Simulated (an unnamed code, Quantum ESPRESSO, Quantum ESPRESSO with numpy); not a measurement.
# CdF2: band edges in two programs

Wanted: the same band-edge quantities of CdF2 from two programs at one cell.

Program: Quantum ESPRESSO 7.5 and the unnamed code. Level of theory: DFT LDA, scalar-relativistic, plane waves, GBRV ultrasoft pseudopotentials, in the first sound run; inputs show where later runs differ. Results are calculated unless marked as measured.

Report form: the programs' logs are mostly left out.

## (1) Set-up

Symmetry: Fm-3m, No. 225, cubic system. The conventional cell has a = 5.307 Å, b = 5.307 Å, c = 5.307 Å, α = 90.00°, β = 90.00°, γ = 90.00°. Nearest to Cd lie 8 F at 2.30 Å. F has 4 Cd at 2.30 Å nearest. Farther neighbours and most contacts between anions are not listed.

As a file:

```cif
data_structure
_symmetry_space_group_name_H-M 'P 1'
_symmetry_Int_Tables_number 1
_cell_length_a 3.7530
_cell_length_b 3.7530
_cell_length_c 3.7530
_cell_angle_alpha 60.000
_cell_angle_beta 60.000
_cell_angle_gamma 60.000
_cell_volume 37.38
loop_
_atom_site_label
_atom_site_type_symbol
_atom_site_fract_x
_atom_site_fract_y
_atom_site_fract_z
_atom_site_occupancy
Cd1 Cd 0.00000 0.00000 0.00000 1
F2 F 0.25000 0.25000 0.25000 1
F3 F 0.75000 0.75000 0.75000 1
```

## (2) Ground state, Quantum ESPRESSO

The self-consistent density of the unstrained cell, on which its band runs build.

Input file scf.in:

```
&control
   calculation = 'scf'
   prefix = 'x'
   outdir = './tmp'
   pseudo_dir = './pseudo'
   tprnfor = .true.
   tstress = .true.
/
&system
   ibrav = 0
   nat = 3
   ntyp = 2
   ecutwfc = 45.0
   ecutrho = 270.0
   occupations = 'fixed'
   nbnd = 15
/
&electrons
   conv_thr = 1.0d-12
   mixing_beta = 0.7
   electron_maxstep = 100
/
ATOMIC_SPECIES
 Cd    112.4140  Cd.upf
 F      18.9984  F.upf
CELL_PARAMETERS angstrom
     0.000000000    2.653749197    2.653749197
     2.653749197    0.000000000    2.653749197
     2.653749197    2.653749197    0.000000000
ATOMIC_POSITIONS crystal
 Cd     0.000000000   0.000000000   0.000000000
 F      0.250000000   0.250000000   0.250000000
 F      0.750000000   0.750000000   0.750000000
K_POINTS automatic
 6 6 6 0 0 0
```

Command:

```console
OMP_NUM_THREADS=1 mpirun -n 4 pw.x -nk 4 -in scf.in > scf.out
```

Numbers from this step:

```
free energy                  : -2881.5831 eV
energy per atom              : -960.5277 eV
volume per atom              : 12.46 Å³
pressure                     : 0.074 GPa
gap on the ground-state mesh : 2.934 eV
```

At this level the gap is 2.93 eV on the k-mesh of the self-consistent run, which can miss the band edges.

## (3) Bands over the whole zone, Quantum ESPRESSO

A mesh of 18×18×18 points at fixed density shows where the extrema lie and feeds the interpolation.

nscf.in, as its differences from scf.in of step 2:

```diff
@@ -1,3 +1,4 @@
 &control
-   calculation = 'scf'
+  verbosity = 'high'
+   calculation = 'nscf'
    prefix = 'x'
@@ -5,6 +6,5 @@
    pseudo_dir = './pseudo'
-   tprnfor = .true.
-   tstress = .true.
 /
 &system
+  nbnd = 22
    ibrav = 0
@@ -15,5 +15,6 @@
    occupations = 'fixed'
-   nbnd = 15
 /
 &electrons
+  diago_full_acc = .true.
+  diago_thr_init = 1.0d-9
    conv_thr = 1.0d-12
@@ -34,2 +35,2 @@
 K_POINTS automatic
- 6 6 6 0 0 0
+ 18 18 18 0 0 0
```

Command:

```console
OMP_NUM_THREADS=1 mpirun -n 4 pw.x -nk 4 -in nscf.in > nscf.out
```

Numbers from this step:

* gap on the band mesh: 2.915 eV

## (4) Effective masses, Quantum ESPRESSO

The curvature is taken from levels at small steps around each extremum, in 13 directions and at two step lengths.

bands.in, as its differences from nscf.in of step 3:

```diff
@@ -2,3 +2,3 @@
   verbosity = 'high'
-   calculation = 'nscf'
+   calculation = 'bands'
    prefix = 'x'
@@ -34,3 +34,12 @@
  F      0.750000000   0.750000000   0.750000000
-K_POINTS automatic
- 18 18 18 0 0 0
+K_POINTS crystal
+ 159
+   0.000000000  0.000000000  0.000000000 1
+   0.000000000  0.003378858  0.003378858 1
+   0.003378858  0.000000000  0.003378858 1
+   0.003378858  0.003378858  0.000000000 1
+   0.002389214  0.002389214  0.004778427 1
+  -0.002389214  0.002389214  0.000000000 1
+   0.002389214  0.004778427  0.002389214 1
+  -0.002389214  0.000000000  0.002389214 1
+      [... 151 more points cut here ...]
```

Command:

```console
OMP_NUM_THREADS=1 mpirun -n 4 pw.x -nk 4 -in bands.in > bands.out
```

Numbers from this step:

```
gap                             : 2.913 eV
least direct gap at the extrema : 3.303 eV
```

Principal masses from central differences at 0.008 and 0.03 1/Å; none where several bands meet, where no mass tensor could be fitted or where the gap at the point is too small for a parabola; 0.04 and 0.08 1/Å away from Γ, extrapolated to zero step, since the plane-wave count jumps with k. Band extrema:

```csv
band,point,k1,k2,k3,valleys in the zone,degeneracy,E - E_VBM (eV),direct gap there (eV),m1 (m_e),m2 (m_e),m3 (m_e),DOS mass of one valley (m_e),conductivity mass (m_e),non-parabolicity (1/eV)
conduction,Γ,0,0,0,1,1,2.913,3.303,0.366,0.366,0.366,0.366,0.366,-
valence,W,0.25,-0.5,-0.25,6,1,0,8.149,2.18,2.18,6.41,3.13,2.8,-
valence,Γ,0,0,0,1,3,-0.3903,3.303,-,-,-,-,-,-
```

Cartesian directions of the cell. Directional masses, by row:

```csv
band,point,branch from the edge,offset from the edge (eV),m along 100 (m_e),m along 010 (m_e),m along 001 (m_e),m along 110 (m_e),m along 101 (m_e),m along 011 (m_e),m along 111 (m_e)
conduction,Γ,1,0,0.366,0.366,0.366,0.366,0.366,0.366,0.366
valence,W,1,0,2.19,6.41,2.19,3.26,2.18,3.26,2.8
valence,Γ,1,0,14.3,14.3,14.3,-,-,-,14.1
valence,Γ,2,0,5.06,5.06,5.06,4.86,4.86,4.86,14.1
valence,Γ,3,0,5.06,5.06,5.06,3.87,3.87,3.87,3.01
```

The refined gap is 2.913 eV, 22 meV under the value on the ground-state mesh, which misses an extremum.

## (5) Transport from the interpolated bands, Quantum ESPRESSO

Boltzmann transport with one relaxation time: doping only moves the chemical potential, and τ drops out of the Seebeck and Hall coefficients.

This step: DFT LDA, scalar-relativistic, plane waves, GBRV ultrasoft pseudopotentials (Quantum ESPRESSO with numpy post-processing).

This step gave:

```
hole density-of-states mass at 300 K     : 11.2 m_e, all valleys
electron density-of-states mass at 300 K : 0.368 m_e, all valleys; rough where light
gap used                                 : 2.913 eV
```

Mean of the diagonal. Seebeck coefficient against n-type doping:

```csv
n-type doping (cm^-3),300 K (μV/K),600 K (μV/K),900 K (μV/K)
1.0e17,-563,-654,-707
1.0e18,-366,-456,-509
3.0e18,-274,-362,-415
1.0e19,-179,-262,-313
3.0e19,-106,-176,-224
1.0e20,-52.1,-98.4,-136
3.0e20,-26.2,-51.7,-76
1.0e21,-12.9,-25.2,-
```

Mean of the diagonal. The Seebeck coefficient by p-type doping:

```csv
p-type doping (cm^-3),300 K (μV/K),600 K (μV/K),900 K (μV/K)
1.0e17,1000,1076,1118
1.0e18,802,878,920
3.0e18,707,783,825
1.0e19,604,680,722
3.0e19,509,585,627
1.0e20,406,481,523
3.0e20,313,387,429
1.0e21,215,284,326
```

Settings: bands on 18×18×18 points, 1247 star functions (5 a point), sums on 108×108×108; no shift of the gap.

## (6) Deformation potentials, Quantum ESPRESSO

Levels of different cells share no zero. Differences between bands need none; single edges are taken against the potential at the nuclei.

Numbers from this step:

```
bulk modulus                            : 127.6 GPa
conduction volume potential             : -4.605 eV, from the electrostatic potential at the nuclei
valence volume potential                : -1.12 eV, from the electrostatic potential at the nuclei
C11                                     : 203.9 GPa
C12                                     : 88.9 GPa
C44                                     : 25.9 GPa
effective acoustic potentials           : 4.61 eV, electrons, as the scattering model takes them: the volume part, with a shear part where a uniaxial potential or b and d were obtained; below cubic symmetry the r.m.s. over the strain directions that were run, each counted once
volume deformation potential of the gap : -3.486 eV, dE_gap/dlnV
pressure coefficient of the gap         : 27.3 meV/GPa
```

Central differences at +-0.01; hydro per unit volume strain; trig: xy = yz = xz; mean over a degenerate set; potential at the nuclei: smooth potential under a Gaussian of 0.2 Å, mean over atoms; neither reference gives absolute potentials. Deformation, by row:

```csv
strain,band,point,kx (Å⁻¹),ky (Å⁻¹),kz (Å⁻¹),"dE/d(strain), from the electrostatic potential at the nuclei (eV)",the same from the deepest semicore band (eV),lowest branch less the mean (eV),highest branch less the mean (eV)
hydro,conduction,Γ,0,0,0,-4.605,-,-,-
hydro,valence,W,0,0.592,1.184,-1.12,-,-,-
zz,conduction,Γ,0,0,0,-4.604,-,-,-
zz,valence,W,0,0.592,1.184,-1.411,-,-,-
zz,valence,W,0,1.184,0.592,-0.542,-,-,-
trig,conduction,Γ,0,0,0,0.024,-,-,-
trig,valence,W,0,0.592,1.184,-0.009,-,-,-
```

One per cent more volume, by uniform scaling, moves the gap of 2.91 eV by -35 meV.

## (7) Zone-centre phonons and dielectric response, Quantum ESPRESSO

The response to fields and displacements at Γ gives ε∞, the Born charges and the optical modes.

This step: DFT LDA, scalar-relativistic, plane waves, GBRV ultrasoft pseudopotentials (Quantum ESPRESSO 7.5).

Input file ph.in:

```
phonons
&inputph
   prefix = 'x'
   outdir = './tmp'
   fildyn = 'g.dyn'
   tr2_ph = 1.0d-16
   epsil = .true.
/
0.000000000 0.000000000 0.000000000
```

scf.in is that of step 2.

Command:

```console
OMP_NUM_THREADS=1 mpirun -n 4 ph.x -nk 4 -in ph.in > ph.out
```

ε∞:

```
2.92 0.00 0.00
0.00 2.92 0.00
0.00 0.00 2.92
```

Born charge (rows field, columns displacement), before the sum rule (e), principal values of the symmetric part by kind of site:

```csv
atom,atoms with these values,low,middle,high,mean
Cd1,1,2.45,2.45,2.45,2.45
F2,2,-1.22,-1.22,-1.22,-1.22
```

In full for F2:

```
-1.22  0.00  0.00
 0.00 -1.22  0.00
 0.00  0.00 -1.22
```

Normalised displacements of the dynamical-matrix file; no sum rule. Modes at Γ, with each element's share of the kinetic energy (negative means imaginary):

```csv
mode,frequency (cm⁻¹),symmetry,Cd %,F %
1,-9.1,T_1u G_15 G_4- I,75,25
2,-9.1,T_1u G_15 G_4- I,75,25
3,-9.1,T_1u G_15 G_4- I,75,25
4,239.5,T_1u G_15 G_4- I,25,75
5,239.5,T_1u G_15 G_4- I,25,75
6,239.5,T_1u G_15 G_4- I,25,75
7,318.0,T_2g G_25' G_5+ R,0,100
8,318.0,T_2g G_25' G_5+ R,0,100
9,318.0,T_2g G_25' G_5+ R,0,100
```

Displacements in mode 4 (239.5 cm⁻¹), the largest set to 1:
```
Cd1  0.13 -0.12 -0.34
F2  -0.39  0.35  1.00
F3  -0.39  0.35  1.00
```

Displacements in mode 7 (318.0 cm⁻¹), the largest set to 1:
```
Cd1  0.00  0.00  0.00
F2  -0.37  0.44  1.00
F3   0.37 -0.44 -1.00
```

The three lowest modes stand at up to 9 cm⁻¹ in size, where pure translations would give zero.

## (8) Modes, infrared intensities and the static constant, Quantum ESPRESSO

The dynamical matrix is diagonalised with the sum rule, and the modes' dipoles give the ionic part of the static constant.

Input file dynmat.in:

```
&input
   fildyn = 'g.dyn'
   asr = 'simple'
   fileig = 'dynmat.eig'
   lperm = .true.
/
```

Command:

```console
dynmat.x -in dynmat.in > dynmat.out
```

Unit eigenvectors of the mass-weighted matrix after the sum rule; no LO-TO term. The modes at Γ (shares of kinetic energy by element, %):

```csv
mode,frequency (cm⁻¹),symmetry,Cd %,F %
1,0.0,T_1u G_15 G_4- I,75,25
2,0.0,T_1u G_15 G_4- I,75,25
3,0.0,T_1u G_15 G_4- I,75,25
4,239.8,T_1u G_15 G_4- I,25,75
5,239.8,T_1u G_15 G_4- I,25,75
6,239.8,T_1u G_15 G_4- I,25,75
7,318.2,T_2g G_25' G_5+ R,0,100
8,318.2,T_2g G_25' G_5+ R,0,100
9,318.2,T_2g G_25' G_5+ R,0,100
```

Each mode apart, no LO-TO term. Infrared lines, with heights relative to the strongest:

```csv
position (cm⁻¹),lines merged,label,"IR intensity, relative"
240,3,T_1u G_15 G_4- I,100
318,3,T_2g G_25' G_5+ R,0.0
```

ε₀ (ions relaxed, fixed cell):

```
7.75 0.00 0.00
0.00 7.75 0.00
0.00 0.00 7.75
```

The highest mode in this list at Γ, 318.2 cm⁻¹, is mostly motion of F (100 % of the kinetic energy). The strongest infrared line lies at 240 cm⁻¹ (T_1u G_15 G_4- I).

## (9) Bands over the whole zone, the unnamed code

This step: DFT LDA, scalar-relativistic, plane waves, PAW; PAW set soft_1 (unnamed code).

Input file input.yaml:

```yaml
crystal:
  lattice:
    - [0.0, 2.653749197, 2.653749197]
    - [2.653749197, 0.0, 2.653749197]
    - [2.653749197, 2.653749197, 0.0]
  atoms:
    - { symbol: Cd, position: [0.0, 0.0, 0.0] }
    - { symbol: F, position: [0.25, 0.25, 0.25] }
    - { symbol: F, position: [0.75, 0.75, 0.75] }
kpoints:
  mp_grid: { grid: [6, 6, 6] }
  band_path:
    path:
      - [[0.0, 0.0, 0.0], [0.5, 0.0, 0.5], [0.625, 0.25, 0.625]]
      - [[0.375, 0.375, 0.75], [0.0, 0.0, 0.0], [0.5, 0.5, 0.5], [0.5, 0.25, 0.75], [0.5, 0.0, 0.5]]
    npoints: 8
hamiltonian:
  xc: lda
  pseudopotentials: { kind: paw, paw: { folder: soft_1 }, xc_functional: pbe }
scf:
  occupations: { method: gaussian, width: 0.01 }
  n_extra_bands: 9
output:
  eigenvalues: true
  boltztrap: { nscf_kmesh: [18, 18, 18] }
checkpoint:
  read: start.run
  write: ck
  compress: false
  write_wavefunctions: false
  write_every: 100000
```

Command:

```console
dft run input.yaml --threads 4 --pin off --max-ram 9216MiB --backend cpu --events-out ev --progress --plain --runs-dir out
```

Run time: 1.7 s. Hardware: 4 threads; peak memory 0.32 GiB.

This step gave:

```yaml
free_energy: -9706.4136 eV
energy_per_atom: -3235.4712 eV
volume_per_atom: 12.46 Å³/atom
gap_on_the_ground_state_mesh: 2.991 eV
direct_gap_on_the_ground_state_mesh: 3.383 eV
```

The electronic bands at the labelled points (eV, zero at the Fermi level of the run; v1 is the highest filled band, c1 the lowest empty one):

```csv
point,v4,v3,v2,v1,c1
Γ,-2.61,-1.89,-1.89,-1.89,1.50
halfway,-3.47,-1.97,-1.80,-1.80,3.81
X,-4.63,-2.10,-1.57,-1.57,6.63
halfway,-4.32,-2.16,-1.74,-1.60,6.65
U,-3.89,-2.57,-1.89,-1.67,6.60
jump to K,-3.89,-2.57,-1.89,-1.67,6.60
halfway,-3.06,-2.63,-1.92,-1.87,4.13
Γ,-2.61,-1.89,-1.89,-1.89,1.50
halfway,-3.00,-2.64,-1.88,-1.88,3.47
L,-3.56,-3.56,-1.82,-1.82,5.81
halfway,-3.57,-3.11,-1.98,-1.70,6.19
W,-3.13,-3.13,-2.20,-1.47,6.71
halfway,-4.19,-2.16,-2.06,-1.52,6.67
X,-4.63,-2.10,-1.57,-1.57,6.63
```

The path shows an indirect gap of 2.97 eV (valence top at W, conduction bottom at Γ). The least direct gap is 3.38 eV.

## (10) Effective masses, the unnamed code

input.yaml, the sections that differ from step 9:

```yaml
kpoints:
  mp_grid: { grid: [6, 6, 6] }
output:
  eigenvalues: true
  eigenstates:
    kpoints:
      - [0.0, 0.0, 0.0]
      - [0.0, 0.003378858, 0.003378858]
      - [0.003378858, 0.0, 0.003378858]
      - [0.003378858, 0.003378858, 0.0]
      - [0.002389214, 0.002389214, 0.004778427]
      - [-0.002389214, 0.002389214, 0.0]
      - [0.002389214, 0.004778427, 0.002389214]
      - [-0.002389214, 0.0, 0.002389214]
      [... 151 more points cut here ...]
# crystal, hamiltonian, scf, checkpoint: as in step 9
```

Run time: 1.3 s. Hardware: 4 threads; peak memory 0.31 GiB; 4.3 s of CPU time.

Numbers from this step:

| Item | Value |
| --- | --- |
| gap | 2.969 eV |
| least direct gap at the extrema | 3.383 eV |

Principal masses from central differences at 0.008 and 0.03 1/Å; none where several bands meet, where no mass tensor could be fitted or where the gap at the point is too small for a parabola. Band extrema:

```csv
band,point,k1,k2,k3,valleys in the zone,degeneracy,E - E_VBM (eV),direct gap there (eV),m1 (m_e),m2 (m_e),m3 (m_e),DOS mass of one valley (m_e),conductivity mass (m_e),non-parabolicity (1/eV)
conduction,Γ,0,0,0,1,1,2.969,3.383,0.369,0.369,0.369,0.369,0.369,-
valence,W,0.25,-0.5,-0.25,6,1,0,8.189,2.16,2.16,6.49,3.12,2.78,-
valence,Γ,0,0,0,1,3,-0.4135,3.383,-,-,-,-,-,-
```

(Continued in part 2 of 2.)

[Launcher and loader lines and one remark on files are left out of these logs.]

[Logs are printed without paths, hosts, clocks, repeated set-up lines and the standing remarks that a program may print on its own settings, such as how far it seeks lower states.]

[Hosts, paths, dates, database ids (printed as entryN), source tags and the programs' standing remarks are cut or masked in the printed files.]
